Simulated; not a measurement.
**Meshes and cutoff for the phonons of GaN (Fm-3m)**

Wanted: convergence of the phonons of GaN (Fm-3m) against cost.

Method: DFT LDA, scalar-relativistic, plane waves, PAW.

## 1. Set-up

The structure is cubic, space group Fm-3m (No. 225). Conventional cell: a = 4.181 Å, b = 4.181 Å, c = 4.181 Å, α = 90.00°, β = 90.00°, γ = 90.00°. Nearest to Ga lie 6 N at 2.09 Å. Nearest to N lie 6 Ga at 2.09 Å. Farther neighbours and most contacts between anions are not listed.

As a file:

```
Ga N
1.0
     0.00000    2.09050    2.09050
     2.09050    0.00000    2.09050
     2.09050    2.09050    0.00000
Ga N
1 1
Direct
  0.00000 0.00000 0.00000
  0.50000 0.50000 0.50000
```

## 2. Tight relaxation

Phonons need a cell at rest on their own settings, so the relaxation is repeated with tight tolerances on forces and stress on the k mesh and occupations of the first response run.

The input, input.yaml:

```yaml
crystal:
  lattice:
    - [0.0, 2.0905020241, 2.0905020241]
    - [2.0905020241, 0.0, 2.0905020241]
    - [2.0905020241, 2.0905020241, 0.0]
  atoms:
    - { symbol: Ga, position: [0.0, 0.0, 0.0] }
    - { symbol: "N", position: [0.5, 0.5, 0.5] }
kpoints:
  mp_grid: { grid: [16, 16, 16] }
hamiltonian:
  xc: lda
scf:
  occupations: { method: fixed }
output:
  forces: true
  stress: true
  eigenvalues: true
relax:
  adjacent_minimum: "off"
  f_tol: 0.001
  max_steps: 60
  cell: { stress_tol: 0.01 }
```

Command:

```console
dft run input.yaml --threads 4 --pin off --max-ram 7168MiB --backend cpu --events-out ev --progress --plain --runs-dir out
```

Numbers of over 12 decimals in the logs are rounded to 6 here.

Output:

```text
Engine: dft, aarch64-unknown-linux-gnu
Pseudopotentials: kind: paw
Pseudopotential: Ga, paw, valence charge 13, recommended cutoff 420 eV (normal), Ga.paw
Pseudopotential: N, paw, valence charge 5, recommended cutoff 420 eV (normal), N.paw
Functional definition: SPW92
  exchange = slater_x
  correlation = pw_c
Crystal: 2 atoms, lattice volume = 18.272 Å³
Basis set: ecut = 420 eV, 339 PW (Γ)
[...]
--- Relaxed structure (1 steps of the walk, 1 accepted, 1 SCFs on fresh bases) ---
  F+E_penalty+E_count = -4081.21304497 eV   max|allowed force component| = 4.299e-29 eV/Å   (the final SCF, on the basis selected at the relaxed cell)
  cell:  # Å, volume = 18.2718 Å³
    - [0.0, 2.0905020241, 2.0905020241]
    - [2.0905020241, 0.0, 2.0905020241]
    - [2.0905020241, 2.0905020241, 0.0]
  atoms:
    - { symbol: Ga, position: [0.0, 0.0, 0.0] }
    - { symbol: N, position: [0.500000, 0.500000, 0.500000] }
[key lines of the parts left out:]
SCF converged after 5 iterations
Free energy (F): -4081.213045 eV
Fermi energy:    13.413501 eV
P = ⅓ Tr σ = -0.0043 GPa (-0.043 kbar)
```

Run time: 2.8 s. Hardware: 4 threads of Arm Neoverse N1, shared host; peak memory 0.32 GiB; 9.3 s of CPU time.

Little changed from the start: no atom moved by 0.005 Å and no cell edge by 0.1 %.

This step gave:

```yaml
pressure: -0.004280 GPa
gap_on_the_k_mesh: 0.5994 eV
volume_per_atom: 9.136 Å³
direct_gap_on_mesh: 3.222 eV
```

The forces vanish by symmetry and the pressure is -0.004 GPa, within the tolerances set. The cell now holds 9.14 Å³/atom.

## 3. Phonons on a q mesh

Stability and thermal properties need the whole zone. Linear response on a 4×4×4 q mesh gives force constants as far as a supercell of that size would, and the tensors from the zone-centre run are typed in so that the long-range dipole term is interpolated apart.

input.yaml, the sections that differ from step 2:

```yaml
output:
  eigenvalues: true
phonons:
  method: dfpt
  qmesh: [4, 4, 4]
  temperatures: { t_max: 1000, t_step: 50 }
  qpath:
    path:
      - [[0.0, 0.0, 0.0], [0.5, 0.0, 0.5], [0.625, 0.25, 0.625]]
      - [[0.375, 0.375, 0.75], [0.0, 0.0, 0.0], [0.5, 0.5, 0.5], [0.5, 0.25, 0.75], [0.5, 0.0, 0.5]]
    npoints: 10
  non_analytic_term:
    high_frequency_dielectric_tensor: [[7.933, 0.0, 0.0], [0.0, 7.933, 0.0], [0.0, 0.0, 7.933]]
    born_effective_charges:
      - { species: Ga, tensor: [[3.549, 0.0, 0.0], [0.0, 3.549, 0.0], [0.0, 0.0, 3.549]] }
      - { species: "N", tensor: [[-3.549, 0.0, 0.0], [0.0, -3.549, 0.0], [0.0, 0.0, -3.549]] }
    source: "zone-centre run at this cell"
# crystal, kpoints, hamiltonian, scf: as in step 2
# relax: removed
```

Output:

```text
[...]
Crystal: 2 atoms, lattice volume = 18.272 Å³
Basis set: ecut = 420 eV, 339 PW (Γ), exchange–correlation on 40×40×40 points (8 copies of the dense FFT grid, shifted against one another)
Bands: 13, of which v1, the nominal top of the filled ones, is band 9 counted from 1 (8 counted from 0)
Symmetry: 48 space group operations
k-points: 145 of 4096
[...]
SCF iter   1: F=—  HF=-4081.224253 eV  |F-HF|=—  |Δ(HF+E_count)|=         —  Δρ=1.43e-2  dr2=3.46e-2  ethr=1.77e-3  ⟨swp⟩=4.3  Hψ=8944  notcnv=0  defer=169
[...]
SCF iter   8: F=-4081.213046 eV  HF=-4081.213046 eV  |F-HF|=4.55e-13  |Δ(HF+E_count)|=  3.64e-12  Δρ=1.43e-8  dr2=1.42e-14  ethr=1.00e-12  ⟨swp⟩=5.8  Hψ=9018  notcnv=0
SCF 1 converged in 8 iterations: F = -4081.213046 eV  dr2 = 1.42e-14
[...]
NSCF: frozen V_eff on 145 k-points
[...]
DFPT response loops at q = (0, 0, 0) (fractional): preconditioner auto → none (the input reference at scf.mixing.eps_inf says where Resta's filter doesn't serve); β = 0.50; Broyden in place of MSR1
[...]
SCF converged after 8 iterations
Free energy (F): -4081.213046 eV
[...]
Internal energy: -4081.213046 eV  (E = F + TS)
E sigma→0 (E₀):  -4081.213046 eV
Fermi energy:    13.413501 eV
[...]
--- Band table (eV; the first three rows and the last of 145) ---
  k-point 0: bands = [... 5 lower, -0.6340, 12.8470, 12.8470, 12.8470, 16.0695, 28.1540, 28.1540, 28.1540]
  k-point 1: bands = [... 5 lower, -0.6406, 12.3374, 12.8573, 12.8573, 16.4872, 26.7383, 27.8814, 27.8814]
  k-point 2: bands = [... 5 lower, -0.6512, 11.2291, 12.8883, 12.8883, 17.3026, 25.1331, 26.9882, 26.9882]
  k-point 144: bands = [... 5 lower, 2.3497, 7.8361, 7.8361, 8.6044, 18.6296, 23.4420, 23.8326, 23.8326]
--- Phonons (Γ-DFPT): 2 representative perturbations + reference (Σ response iterations 7) ---
  ASR residual: 1.094e-5 → 0.000e0 eV/Å²; symmetrization residual: 2.617e-6 eV/Å²
  ASR residual per site (eV/Å²): 6.03e-7 1.09e-5
  Γ frequencies (cm⁻¹): 0.00 0.00 0.00 256.13 256.13 256.13
--- Phonons (arbitrary-q DFPT): 8 irreducible q on the 4×4×4 mesh ---
  q = [0.0000, 0.0000, 0.0000] (star 1, of the zone-centre solve; hermiticity 1.86e-6, symmetrization 3.36e-13): -0.00 -0.00 -0.00 256.13 256.13 256.13
  q = [0.0000, 0.0000, 0.2500] (star 8, 2 solved perturbations on 2176 of 4096 k-point pairs; hermiticity 2.64e-7, symmetrization 2.86e-8): 118.02 118.02 259.73 259.73 266.11 658.38
[...]
q = [0.0000, 0.2500, 0.2500] (star 6, 4 solved perturbations in 3616 linear systems a pass and spin channel, the states on 1160 of 4096 k-point pairs; hermiticity 4.40e-7, symmetrization 3.91e-8): 136.83 136.83 227.41 374.07 374.07 623.12
[...]
sum rule: each row above includes the acoustic sum rule's correction from the zone centre's row sums; it moved no ω² by more than (0.46 cm⁻¹)²
  mesh force constants: q→R imaginary residual 1.48e-18; ASR residual 1.094e-5 → 0.000e0 eV/Å²; symmetrization residual 1.066e-14 eV/Å²
  interpolated dispersion: 63 rows × 6 modes
  density of states and harmonic sums: on the 28×28×28 q-mesh, interpolated from the force constants of a 4×4×4 supercell (with the dipole–dipole term of supplied tensors)
  largest difference from the sums on the solved wave vectors: F 4.99e-3 eV, S 9.10e-6 and C_V 3.95e-6 eV/K
  zero-point energy: 0.122055 eV/cell   skipped modes (ω ≤ 0): 3   left out of the sums: 2.28e-5 of the cell's modes: C_V's classical limit lies that fraction below 3 k_B per atom; for a crystal, a wire or a layer, F and S can be off by more, and a phonons.interpolated_qmesh denser along its periods is the remedy for the sampling
```

The job ended after 5.8 min (4 threads; peak memory 2.8 GiB).

This step gave:

| Property | Result |
| --- | --- |
| sum-rule residual before enforcement | 1.09e-5 eV/Å² |
| lowest frequency on the path | 0 cm⁻¹ |
| point group | m-3m |
| highest frequency on the path or at a solved wavevector | 659.2 cm⁻¹ |
| mean frequency | 328.1 cm⁻¹ |
| Debye temperature (second moment) | 683 K |
| logarithmic mean frequency | 288 cm⁻¹ |
| highest optical mode at the zone centre (no LO-TO term) | 256.1 cm⁻¹ |
| lowest optical zone-centre mode | 256.1 cm⁻¹ |
| lowest mode on the q mesh (acoustic modes at Γ apart) | 118.0 cm⁻¹ |
| zero-point energy per atom | 61.03 meV |
| heat capacity at 300 K | 19.95 J/(mol atoms K) |
| vibrational entropy at 300 K | 19.73 J/(mol atoms K) |

Frequencies (cm⁻¹) solved at each irreducible wavevector; negative means imaginary. Frequencies by wavevector, by row:

```csv
q in reciprocal lattice units,star,mode 1,mode 2,mode 3,mode 4,mode 5,mode 6
0 0 0,1,0,0,0,256.1,256.1,256.1
0 0 0.25,8,118,118,259.7,259.7,266.1,658.4
0 0 -0.5,4,155.5,155.5,194.8,194.8,378.7,647.1
0 0.25 0.25,6,136.8,136.8,227.4,374.1,374.1,623.1
0 0.25 -0.5,24,162.2,193.9,279.1,358.1,464.5,610.8
0 0.25 -0.25,12,148.7,190.4,234.7,291.4,484.9,622.6
0 -0.5 -0.5,3,166.6,166.6,257.5,430,430,587.7
0.25 -0.5 -0.25,6,212.2,222.3,222.3,490,536.2,536.2
```

Interpolated from a 4×4×4 q mesh, with the LO-TO term (at Γ the limit along the path; where Γ stands inside the path, tables give the limit on arrival). The phonon branches at the labelled points (cm⁻¹):

```csv
point,branch 1,branch 2,branch 3,branch 4,branch 5,branch 6
Γ,0,0,0,256,256,657
halfway,137,137,227,374,374,623
X,167,167,258,430,430,588
halfway,169,191,253,416,475,584
U,173,238,239,371,554,571
jump to K,173,238,239,371,554,571
halfway,121,167,225,269,408,635
Γ,0,0,0,256,256,657
halfway,118,118,260,260,266,658
L,156,156,195,195,379,647
halfway,168,191,300,320,452,625
W,212,222,222,490,536,536
halfway,188,192,248,460,466,579
X,167,167,258,430,430,588
```

The phonon branches as a text plot (rows in cm⁻¹):

```
    645 |****                   **********************
    618 |    *****          ****                      **
    591 |         *******  *                            *     ***
    563 |                ***                             *  **
    536 |                *  *                            ***
    508 |               *    **                         *
    481 |              *                               * *****
    453 |                      *                      *       *
    426 |        *******                                       **
    398 |       *       *       *                    *  *
    371 |      *         **      *             ******  *
    343 |    **                               *
    316 |   *              *      **         *      ***
    288 |  *                ****    *                ***
    261 |**      ********  *    * ************     **   *     ***
    233 |      **        *** *****         *  *    *     *****
    206 |    **         *   ***   **           ****    *******
    179 |   *        ********  **         *         *****     ***
    151 |       *****        *** *            ********
    124 |  * ***                * ***    *  **
     96 |   *                    ****     **
     69 | **                        **  **
     41 | *                          *  *
     14 |*                            **
         Γ           X  U|K            Γ         L        W     X
```

Symmetry leaves 8 wavevectors to solve. The lowest mode among them, the acoustic zeros apart, lies at q = (0, 0, 0.25) and is real, 118 cm⁻¹.

## 4. Another q mesh, q mesh 2×2×2

The q mesh is changed to 2×2×2, to see how far the force constants must reach.

Edit input.yaml of step 3 so:

```diff
@@ -18,3 +18,3 @@
   method: dfpt
-  qmesh: [4, 4, 4]
+  qmesh: [2, 2, 2]
   temperatures: { t_max: 1000, t_step: 50 }
```

Output:

```text
[...]
Crystal: 2 atoms, lattice volume = 18.272 Å³
Basis set: ecut = 420 eV, 339 PW (Γ), exchange–correlation on 40×40×40 points (8 copies of the dense FFT grid, shifted against one another)
Bands: 13, of which v1, the nominal top of the filled ones, is band 9 counted from 1 (8 counted from 0)
Symmetry: 48 space group operations
k-points: 145 of 4096
[...]
SCF iter   1: F=—  HF=-4081.224253 eV  |F-HF|=—  |Δ(HF+E_count)|=         —  Δρ=1.43e-2  dr2=3.46e-2  ethr=1.77e-3  ⟨swp⟩=4.3  Hψ=8944  notcnv=0  defer=169
[...]
SCF iter   8: F=-4081.213046 eV  HF=-4081.213046 eV  |F-HF|=4.55e-13  |Δ(HF+E_count)|=  3.64e-12  Δρ=1.43e-8  dr2=1.42e-14  ethr=1.00e-12  ⟨swp⟩=5.8  Hψ=9018  notcnv=0
SCF 1 converged in 8 iterations: F = -4081.213046 eV  dr2 = 1.42e-14
[...]
SCF converged after 8 iterations
Free energy (F): -4081.213046 eV
[...]
Internal energy: -4081.213046 eV  (E = F + TS)
E sigma→0 (E₀):  -4081.213046 eV
Fermi energy:    13.413501 eV
[...]
--- Band table (eV; the first three rows and the last of 145) ---
  k-point 0: bands = [... 5 lower, -0.6340, 12.8470, 12.8470, 12.8470, 16.0695, 28.1540, 28.1540, 28.1540]
  k-point 1: bands = [... 5 lower, -0.6406, 12.3374, 12.8573, 12.8573, 16.4872, 26.7383, 27.8814, 27.8814]
  k-point 2: bands = [... 5 lower, -0.6512, 11.2291, 12.8883, 12.8883, 17.3026, 25.1331, 26.9882, 26.9882]
  k-point 144: bands = [... 5 lower, 2.3497, 7.8361, 7.8361, 8.6044, 18.6296, 23.4420, 23.8326, 23.8326]
[...]
ASR residual: 1.094e-5 → 0.000e0 eV/Å²; symmetrization residual: 2.617e-6 eV/Å²
  ASR residual per site (eV/Å²): 6.03e-7 1.09e-5
  Γ frequencies (cm⁻¹): 0.00 0.00 0.00 256.13 256.13 256.13
--- Phonons (arbitrary-q DFPT): 3 irreducible q on the 2×2×2 mesh ---
[...]
interpolated dispersion: 63 rows × 6 modes
[...]
```

Run time: 51 s. Hardware: 4 threads; peak memory 0.98 GiB.

Numbers from this step:

- highest frequency on the path or at a solved wavevector: 657.4 cm⁻¹
- mean frequency: 312 cm⁻¹
- lowest mode on the q mesh (acoustic modes at Γ apart): 155.5 cm⁻¹

Frequencies (cm⁻¹) solved at each irreducible wavevector; negative means imaginary. Frequencies by wavevector, by row:

```csv
q in reciprocal lattice units,star,mode 1,mode 2,mode 3,mode 4,mode 5,mode 6
0 0 0,1,0,0,0,256.1,256.1,256.1
0 0 -0.5,4,155.5,155.5,194.8,194.8,378.7,647.1
0 -0.5 -0.5,3,166.6,166.6,257.5,430,430,587.7
```

Interpolated from a 2×2×2 q mesh, rough between the solved points, with the LO-TO term (at Γ the limit along the path; where Γ stands inside the path, tables give the limit on arrival). The phonon branches at the labelled points (cm⁻¹):

```csv
point,branch 1,branch 2,branch 3,branch 4,branch 5,branch 6
Γ,0,0,0,256,256,657
halfway,148,148,238,327,327,598
X,167,167,258,430,430,588
halfway,162,195,256,414,450,571
U,148,250,250,368,496,525
jump to K,148,250,250,368,496,525
halfway,114,174,202,274,332,624
Γ,0,0,0,256,256,657
halfway,110,110,228,228,262,654
L,156,156,195,195,379,647
halfway,152,190,302,327,378,590
W,204,232,232,423,491,491
halfway,186,191,253,427,443,556
X,167,167,258,430,430,588
```

The phonon branches as a text plot (rows in cm⁻¹):

```
    644 |***                     *******************
    616 |   ***                **                   **
    589 |      ********      **                       *        **
    562 |              **   *                          *      *
    534 |                ***                            *   **
    507 |                 *                              * *
    479 |               ** *                             ***
    452 |              *    *                           *   **
    425 |           ****                               * ********
    397 |        ***    *    **
    370 |       *        **    *               ****** * *
    342 |                  *    *             *      * *
    315 |      *             **  *           *        **
    288 |   ***            **  ** **                *   *
    260 |***    ***********  **     ******  *        *      *****
    233 |      *         * **    ****     ***      **    ***
    205 |    **        **    *****         * ******    *******
    178 |        ******         * **      *         *** *    ****
    151 |   *  **      *****     *            **********
    123 |  * **             ***** ***    *  **
     96 |   *                    *         *
     68 | **                      ****  * *
     41 | *                         **   *
     14 |*                           ****
         Γ           X  U|K            Γ         L        W     X
```

The mean frequency is 312.0 cm⁻¹, -16.1 cm⁻¹ against the base run.

On this path the spectrum ends at 657 cm⁻¹ (at Γ). No branch goes imaginary on this path.

## 5. Another q mesh, k-mesh 18×18×18, q mesh 3×3×3

The q mesh is changed to 3×3×3, to see how far the force constants must reach; the k mesh is 18×18×18, against 16×16×16 in the base run, so that the q mesh divides it.

Edit input.yaml of step 4 so:

```diff
@@ -9,3 +9,3 @@
 kpoints:
-  mp_grid: { grid: [16, 16, 16] }
+  mp_grid: { grid: [18, 18, 18] }
 hamiltonian:
@@ -18,3 +18,3 @@
   method: dfpt
-  qmesh: [2, 2, 2]
+  qmesh: [3, 3, 3]
   temperatures: { t_max: 1000, t_step: 50 }
```

Output:

```text
[...]
Crystal: 2 atoms, lattice volume = 18.272 Å³
Basis set: ecut = 420 eV, 339 PW (Γ), exchange–correlation on 40×40×40 points (8 copies of the dense FFT grid, shifted against one another)
Bands: 13, of which v1, the nominal top of the filled ones, is band 9 counted from 1 (8 counted from 0)
Symmetry: 48 space group operations
k-points: 195 of 5832
[...]
k-point 194: bands = [... 5 lower, 2.3569, 7.4929, 8.1932, 8.6361, 18.4281, 23.4704, 23.6522, 24.1674]
[...]
ASR residual: 1.198e-5 → 0.000e0 eV/Å²; symmetrization residual: 3.402e-6 eV/Å²
  ASR residual per site (eV/Å²): 2.40e-7 1.20e-5
  Γ frequencies (cm⁻¹): 0.00 0.00 0.00 256.14 256.14 256.14
--- Phonons (arbitrary-q DFPT): 4 irreducible q on the 3×3×3 mesh ---
[...]
interpolated dispersion: 63 rows × 6 modes
[...]
[key lines of the parts left out:]
SCF converged after 8 iterations
Free energy (F): -4081.213086 eV
Fermi energy:    13.414096 eV
```

Run time: 3.7 min. Hardware: 4 threads; peak memory 2.2 GiB.

Frequencies (cm⁻¹) solved at each irreducible wavevector; negative means imaginary. Frequencies by wavevector, by row:

```csv
q in reciprocal lattice units,star,mode 1,mode 2,mode 3,mode 4,mode 5,mode 6
0 0 0,1,0,0,0,256.1,256.1,256.1
0 0 0.3333,8,138.9,138.9,241.3,241.3,326.7,654.3
0 0.3333 0.3333,6,153.9,153.9,254.4,406.2,406.2,605
0 0.3333 -0.3333,12,164.3,225.4,270.5,328.6,543.9,583.1
```

The mean frequency is 325.7 cm⁻¹, -2.4 cm⁻¹ against the base run, whose k mesh differs too.

## 6. Another q mesh, k-mesh 18×18×18, q mesh 6×6×6

The q mesh is changed to 6×6×6, to see how far the force constants must reach; the k mesh is 18×18×18, against 16×16×16 in the base run, so that the q mesh divides it.

Edit input.yaml of step 5 so:

```diff
@@ -18,3 +18,3 @@
   method: dfpt
-  qmesh: [3, 3, 3]
+  qmesh: [6, 6, 6]
   temperatures: { t_max: 1000, t_step: 50 }
```

Output:

```text
[...]
Crystal: 2 atoms, lattice volume = 18.272 Å³
Basis set: ecut = 420 eV, 339 PW (Γ), exchange–correlation on 40×40×40 points (8 copies of the dense FFT grid, shifted against one another)
Bands: 13, of which v1, the nominal top of the filled ones, is band 9 counted from 1 (8 counted from 0)
Symmetry: 48 space group operations
k-points: 195 of 5832
[...]
k-point 194: bands = [... 5 lower, 2.3569, 7.4929, 8.1932, 8.6361, 18.4281, 23.4704, 23.6522, 24.1674]
[...]
ASR residual: 1.198e-5 → 0.000e0 eV/Å²; symmetrization residual: 3.402e-6 eV/Å²
  ASR residual per site (eV/Å²): 2.40e-7 1.20e-5
  Γ frequencies (cm⁻¹): 0.00 0.00 0.00 256.14 256.14 256.14
--- Phonons (arbitrary-q DFPT): 16 irreducible q on the 6×6×6 mesh ---
[...]
interpolated dispersion: 63 rows × 6 modes
[...]
[key lines of the parts left out:]
SCF converged after 8 iterations
Free energy (F): -4081.213086 eV
Fermi energy:    13.414096 eV
```

Run time: 27 min. Hardware: 4 threads; peak memory 3.9 GiB; 1.7 h of CPU time.

Frequencies (cm⁻¹) solved at each irreducible wavevector; negative means imaginary. Frequencies by wavevector, by row:

```csv
q in reciprocal lattice units,star,mode 1,mode 2,mode 3,mode 4,mode 5,mode 6
0 0 0,1,0,0,0,256.1,256.1,256.1
0 0 0.1667,8,88.1,88.1,187.8,264.2,264.2,659.7
0 0 0.3333,8,138.9,138.9,241.3,241.3,326.7,654.3
0 0 -0.5,4,155.5,155.5,195,195,378.7,647.1
0 0.1667 0.1667,6,110.1,110.1,171.8,327.7,327.7,641.5
0 0.1667 0.3333,24,142.1,148.6,250.4,347.5,369.8,634.9
0 0.1667 -0.5,24,159,178.1,294.4,300.5,416.1,631.4
0 0.1667 -0.3333,24,149.8,178.8,226.5,303.5,442.2,632.8
0 0.1667 -0.1667,12,116,147.8,226.5,248.4,397.2,646.4
0 0.3333 0.3333,6,153.9,153.9,254.4,406.2,406.2,605
0 0.3333 -0.5,24,164.7,195.2,259.6,398.6,479.8,590.6
0 0.3333 -0.3333,12,164.3,225.4,270.5,328.6,543.9,583.1
0 -0.5 -0.5,3,166.6,166.6,257.5,430,430,587.7
0.1667 0.3333 -0.5,24,163.4,185.8,269.4,358.8,472.5,609.6
0.1667 0.3333 -0.3333,24,177.4,207.9,271.2,397.1,503.6,594.6
0.1667 -0.5 -0.3333,12,199.6,201.6,241.1,478.3,495.3,564.4
```

The mean frequency is 328.9 cm⁻¹, +0.8 cm⁻¹ against the base run, whose k mesh differs too.

[end of part 1 of 3]

[Logs are printed without paths, hosts, clocks, repeated set-up lines and the standing remarks that a program may print on its own settings, such as how far it seeks lower states.]

[Hosts, paths, dates, database ids (printed as entryN), source tags and the programs' standing remarks are cut or masked in the printed files.]
